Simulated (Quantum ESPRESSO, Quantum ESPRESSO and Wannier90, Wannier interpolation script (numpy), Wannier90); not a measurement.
# Strain and the Hall conductivities of Al2Au

How sensitive is the Hall response of Al2Au to the lattice?

Program: Quantum ESPRESSO and Wannier90. Level of theory: PBE, plane waves, spinors with spin–orbit coupling; Wannier interpolation. Results are calculated unless marked as measured.

Most raw output is cut from this account.

## (1) Starting point

It takes space group Fm-3m (No. 225, cubic). The conventional cell has a = 6.000 Å, b = 6.000 Å, c = 6.000 Å, α = 90.00°, β = 90.00°, γ = 90.00°. Nearest to Al lie 4 Au at 2.60 Å. Au has 8 Al at 2.60 Å nearest. Farther neighbours are not listed.

The cell is taken from the Crystallography Open Database. 

## (2) The state with spin–orbit coupling, Quantum ESPRESSO

Without spin–orbit coupling the spin Hall conductivity of a non-magnetic crystal vanishes, so the run uses two-component states. It also sets the energy scale for the windows of the Wannier step.

scf.in

```
&control
  calculation = 'scf', prefix = 'w', outdir = './tmp', pseudo_dir = './pseudo'
/
&system
  ibrav = 0, nat = 3, ntyp = 2
  ecutwfc = 65
  occupations = 'smearing', smearing = 'fd', degauss = 0.003675
  nbnd = 45
  noncolin = .true., lspinorb = .true.
/
&electrons
  conv_thr = 1e-09, mixing_beta = 0.4, mixing_mode = 'plain', electron_maxstep = 100
/
CELL_PARAMETERS angstrom
 0.00000000 3.00000000 3.00000000
 3.00000000 0.00000000 3.00000000
 3.00000000 3.00000000 0.00000000
ATOMIC_SPECIES
 Al 1.0 Al.upf
 Au 1.0 Au.upf
ATOMIC_POSITIONS crystal
 Al 0.25000000 0.25000000 0.25000000
 Al 0.75000000 0.75000000 0.75000000
 Au 0.00000000 0.00000000 0.00000000
K_POINTS automatic
 6 6 6 0 0 0
```

Run with:

```
$ OMP_NUM_THREADS=1 mpirun -n 8 pw.x -nk 8 -in scf.in > scf.out
```

Elapsed: 13 s, on 8 MPI ranks of Arm Neoverse V2, shared host; 1.7 min of CPU time.

This step gave:

| Property | Result |
| --- | --- |
| Fermi energy | 11.31 eV |

The run, held to time reversal, converged; its Fermi energy lies at 11.31 eV on this program's zero.

## (3) States on the Wannier mesh

This interface needs every point of a uniform mesh, without symmetry, and many empty states for the outer window.

nscf.in

```
&control
  calculation = 'nscf', prefix = 'w', outdir = './tmp', pseudo_dir = './pseudo', verbosity = 'low'
/
&system
  ibrav = 0, nat = 3, ntyp = 2
  ecutwfc = 65
  occupations = 'smearing', smearing = 'fd', degauss = 0.003675
  nbnd = 78
  noncolin = .true., lspinorb = .true.
  nosym = .true., noinv = .true.
/
&electrons
  conv_thr = 1e-09, mixing_beta = 0.4, mixing_mode = 'plain', electron_maxstep = 100, diago_full_acc = .true.
/
CELL_PARAMETERS angstrom
 0.00000000 3.00000000 3.00000000
 3.00000000 0.00000000 3.00000000
 3.00000000 3.00000000 0.00000000
ATOMIC_SPECIES
 Al 1.0 Al.upf
 Au 1.0 Au.upf
ATOMIC_POSITIONS crystal
 Al 0.25000000 0.25000000 0.25000000
 Al 0.75000000 0.75000000 0.75000000
 Au 0.00000000 0.00000000 0.00000000
K_POINTS crystal
64
 0.0000000000 0.0000000000 0.0000000000 0.01562500
 0.0000000000 0.0000000000 0.2500000000 0.01562500
 0.0000000000 0.0000000000 0.5000000000 0.01562500
 ... (the rest of the uniform mesh)
```

Run with:

```
$ OMP_NUM_THREADS=1 mpirun -n 8 pw.x -nk 8 -in nscf.in > nscf.out
```

Elapsed: 1.7 min, on 8 MPI ranks.

## (4) Overlaps, projections and spin matrices

Overlaps between neighbouring points give spreads and the position operator; the spin matrices serve the spin current.

pw2wan.in

```
&inputpp
  outdir = './tmp', prefix = 'w', seedname = 'w'
  write_mmn = .true., write_amn = .true., write_spn = .true., spn_formatted = .true.
/
```

Run with:

```
$ OMP_NUM_THREADS=1 mpirun -n 8 pw2wannier90.x -in pw2wan.in > pw2wannier90.out
```

The job ended after 19 s (8 MPI ranks; 2.6 min of CPU time).

## (5) Wannier90

Wannier90 first disentangles the subspace, then fixes the gauge.

w.win

```
num_wann = 34
num_bands = 70
exclude_bands = 1-8
dis_win_max = 38.72
dis_froz_max = 14.31
dis_num_iter = 200
dis_conv_tol = 1e-7
dis_mix_ratio = 0.8
num_iter = 200
conv_tol = 1e-6
conv_window = 4
num_print_cycles = 50
guiding_centres = true
spinors = true
spn_formatted = true
write_u_matrices = true
begin projections
f=0.250000,0.250000,0.250000:s;p
f=0.750000,0.750000,0.750000:s;p
f=0.000000,0.000000,0.000000:s;p;d
end projections
begin unit_cell_cart
ang
 0.00000000 3.00000000 3.00000000
 3.00000000 0.00000000 3.00000000
 3.00000000 3.00000000 0.00000000
end unit_cell_cart
begin atoms_frac
Al 0.25000000 0.25000000 0.25000000
Al 0.75000000 0.75000000 0.75000000
Au 0.00000000 0.00000000 0.00000000
end atoms_frac
mp_grid = 4 4 4
begin kpoints
 0.0000000000 0.0000000000 0.0000000000
 0.0000000000 0.0000000000 0.2500000000
 0.0000000000 0.0000000000 0.5000000000
 ... (the rest of the uniform mesh)
end kpoints
```

Run with:

```
$ OMP_NUM_THREADS=1 mpirun -n 8 wannier90.x w > wannier90.out
```

Read from the output:

| Property | Result |
| --- | --- |
| gauge-invariant spread | 32.49 Å² |
| diagonal spread | 0.02885 Å² |
| off-diagonal spread | 26.11 Å² |
| total spread | 58.62 Å² |

Interpolated by postw90 (geninterp) along a path through the zone, the model misses the run's bands near the Fermi energy by 61 meV r.m.s. (186 meV at most).

## (6) Berry-phase sums

The spin Berry curvature peaks sharply where spin–orbit coupling splits states near the Fermi energy, so the sum is repeated on finer meshes, and a temperature smooths the occupation step.

A script takes Wannier90's subspace and gauge as they are, with no iterations of its own, and reads the exact spin matrices. Pairs of states closer than 0.02 eV are damped in the spin and orbital sums (the key broadening serves the optics alone). Meshes are rounded to multiples of the Wannier mesh, and the results are averaged over the point group, which imposes its zeros and equalities. The key l_leaves_out drops the listed p shells from the orbital operator. 

berry.in

```
seed = w
model = wannier90
reduce_mesh = true
fermi_energy = 11.30742
temperature = 300
threads = 8
electrons = 17
meshes = 28 28 28  60 60 60  92 92 92
outer_window = 0.53 38.72
frozen_window = 0.53 14.31
l_leaves_out = 6  # p shells of the metals
broadening = 0.05
```

Run with:

```
$ python berry.py berry.in
```

Run time: 22 s. Hardware: 8 threads; peak memory 0.39 GiB; 2.7 min of CPU time.

The model misses the run's bands near the Fermi energy by more than 50 meV r.m.s. or 400 meV, so its sums are not taken as properties.

Read from the output:

```yaml
least_singular_value_of_the_projections: 0.1993
miss_along_the_path_near_the_fermi_energy_r_m_s: 0.0607 eV
miss_along_the_path_near_the_fermi_energy_largest: 0.1864 eV
```

## (7) Self-consistent run, Quantum ESPRESSO

The cell is changed (axial strain -0.030, counted from the unstrained cell), and the chain is run anew.

The cell differs from the one that the last finished run ended in (a 4.243 → 4.213 Å, b 4.243 → 4.213 Å, c 4.243 → 4.308 Å, α 60.0 → 59.3°, β 60.0 → 59.3°, γ 60.0 → 61.5°).

Changes to scf.in since step 2:

```diff
@@ -14,5 +14,5 @@
 CELL_PARAMETERS angstrom
- 0.00000000 3.00000000 3.00000000
- 3.00000000 0.00000000 3.00000000
- 3.00000000 3.00000000 0.00000000
+ 0.00000000 3.04603850 2.91000000
+ 3.04603850 0.00000000 2.91000000
+ 3.04603850 3.04603850 0.00000000
 ATOMIC_SPECIES
```

Run with:

```
$ OMP_NUM_THREADS=1 mpirun -n 8 pw.x -nk 8 -in scf.in > scf.out
```

It took 26 s on 8 MPI ranks.

Read from the output:

| Property | Result |
| --- | --- |
| Fermi energy | 11.31 eV |

The run, held to time reversal, converged; its Fermi energy lies at 11.31 eV on this program's zero.

## (8) Subspace and localisation

Wannier90 is run for this member, with up to 200 localisation steps.

Changes to w.win since step 5:

```diff
@@ -3,3 +3,3 @@
 exclude_bands = 1-8
-dis_win_max = 38.72
+dis_win_max = 38.85
 dis_froz_max = 14.31
@@ -23,5 +23,5 @@
 ang
- 0.00000000 3.00000000 3.00000000
- 3.00000000 0.00000000 3.00000000
- 3.00000000 3.00000000 0.00000000
+ 0.00000000 3.04603850 2.91000000
+ 3.04603850 0.00000000 2.91000000
+ 3.04603850 3.04603850 0.00000000
 end unit_cell_cart
```

Run with:

```
$ OMP_NUM_THREADS=1 mpirun -n 8 wannier90.x w > wannier90.out
```

This step gave:

| Quantity | Value |
| --- | --- |
| gauge-invariant spread | 32.46 Å² |
| diagonal spread | 0.02878 Å² |
| off-diagonal spread | 26.09 Å² |
| total spread | 58.58 Å² |

Interpolated by postw90 (geninterp) along a path through the zone, the model misses the run's bands near the Fermi energy by 46 meV r.m.s. (123 meV at most).

## (9) Berry-phase sums

The same sums are made on Wannier90's model.

berry.in

```
seed = w
model = wannier90
reduce_mesh = true
fermi_energy = 11.30814
temperature = 300
threads = 8
electrons = 17
meshes = 24 24 24  48 48 48  72 72 72
outer_window = 0.53 38.85
frozen_window = 0.53 14.31
l_leaves_out = 6  # p shells of the metals
broadening = 0.05
```

Run with:

```
$ python berry.py berry.in
```

Run time: 23 s. Hardware: 8 threads; peak memory 0.36 GiB.

Counting electrons on the dense mesh moves the Fermi energy by -91 meV from the typed one; the mesh and smearing of the self-consistent run and the miss of the model all enter. All sums of the script use the moved value.

The model follows the run's bands within 1.5 eV of the Fermi energy to 46 meV r.m.s. and 123 meV at worst, inside the 50 and 400 meV that were set as limits.

On the meshes from coarse to fine the spin Hall component z:xy at 300 K reads 484, 472 and 497 (hbar/e) S/cm. The last step changes it by about 5 %.

## (10) The other members

The remaining members follow the same steps, on meshes that follow the cell. Their meshes and the values on the three meshes of the zone sum are listed; a run whose values don't stand shows the reason.

```csv
run,SCF mesh,Wannier mesh,finest sum,spin Hall value on the three meshes
axial strain -0.010,6×6×6,4×4×4,72×72×72,"514, 519, 518"
axial strain +0.020,6×6×6,4×4×4,72×72×72,"506, 505, 506"
axial strain +0.040,6×6×6,4×4×4,72×72×72,"434, 436, 436"
```

## (11) Trends

| run | spin Hall conductivity ((hbar/e) S/cm) | miss along the path near the Fermi energy, r.m.s. (eV) |
| --- | --- | --- |
| axial strain -0.030 | 497 | 0.0458 |
| axial strain -0.010 | 518 | 0.0436 |
| axial strain +0.020 | 506 | 0.0465 |
| axial strain +0.040 | 436 | 0.0455 |

The runs together, line z:xy. Spin Hall conductivity, z:xy against shift of the Fermi energy, zero at the neutral filling; values in (hbar/e) S/cm:

| shift of the Fermi energy (eV) | axial strain -0.030 | axial strain -0.010 | axial strain +0.020 | axial strain +0.040 |
| --- | --- | --- | --- | --- |
| -1.50 | 362 | 322 | 261 | 231 |
| -1.40 | 385 | 346 | 286 | 258 |
| -1.25 | 420 | 383 | 322 | 298 |
| -1.15 | 441 | 408 | 347 | 323 |
| -1.00 | 473 | 445 | 383 | 361 |
| -0.90 | 494 | 470 | 409 | 385 |
| -0.80 | 510 | 492 | 432 | 408 |
| -0.65 | 532 | 524 | 467 | 439 |
| -0.55 | 543 | 541 | 488 | 456 |
| -0.40 | 549 | 556 | 514 | 476 |
| -0.30 | 547 | 560 | 526 | 481 |
| -0.20 | 537 | 556 | 530 | 479 |
| -0.05 | 515 | 532 | 518 | 453 |
| 0.00 | 497 | 518 | 506 | 436 |
| 0.05 | 466 | 500 | 490 | 417 |
| 0.20 | 366 | 425 | 420 | 348 |
| 0.30 | 323 | 364 | 362 | 299 |
| 0.40 | 257 | 304 | 304 | 252 |
| 0.55 | 174 | 206 | 220 | 190 |
| 0.65 | 121 | 162 | 176 | 156 |
| 0.80 | 64.4 | 81.9 | 128 | 118 |
| 0.90 | 35.4 | 41.1 | 105 | 100 |
| 1.00 | 10 | 30.9 | 85.4 | 86.5 |
| 1.15 | -24.3 | -11.5 | 60.6 | 70.2 |
| 1.25 | -48.3 | -17.8 | 47.1 | 62.5 |
| 1.40 | -84.2 | -49.5 | 32 | 52.5 |
| 1.50 | -110 | -63.1 | 14.6 | 49 |

The three components z:xy, x:yz and y:zx, in (ħ/e) S/cm:

```
                run  z:xy  x:yz  y:zx
axial strain -0.030   497   502   476
axial strain -0.010   518   528   521
axial strain +0.020   506   493   521
axial strain +0.040   436   422   477
```

## (12) Outcome

```yaml
spin_hall_conductivity_z_xy_axial_strain_minus_0p030: 497 (hbar/e) S/cm
spin_hall_conductivity_z_xy_axial_strain_minus_0p010: 518 (hbar/e) S/cm
spin_hall_conductivity_z_xy_axial_strain_plus_0p020: 506 (hbar/e) S/cm
spin_hall_conductivity_z_xy_axial_strain_plus_0p040: 436 (hbar/e) S/cm
```

What this shows: The component that moves most, x:yz, spans 422 to 528 (ħ/e) S/cm over the 4 runs whose values stand, and z:xy spans 436 to 518. Atoms moved with the cell and were not relaxed. Axial strain changes the main axis by the stated share at fixed volume. Only the intrinsic part is computed; wherever there are carriers, scattering adds side-jump and skew parts of either sign.

[Logs and program files are shortened in this print: banners, set-up blocks, solver, clock and traceback lines can be left out without a mark of their own.]

[Logs are printed without paths, hosts, clocks, repeated set-up lines and the standing remarks that a program may print on its own settings, such as how far it seeks lower states.]

[Hosts, paths, dates, database ids (printed as entryN), source tags and the programs' standing remarks are cut or masked in the printed files.]

[Where a cell is said to come from a database of computed structures, the database is the Materials Project.]

[Lattice constants of own cells that a recipe calls measured were typed without a cited source.]

[This study's Quantum ESPRESSO runs used version 7.5.]
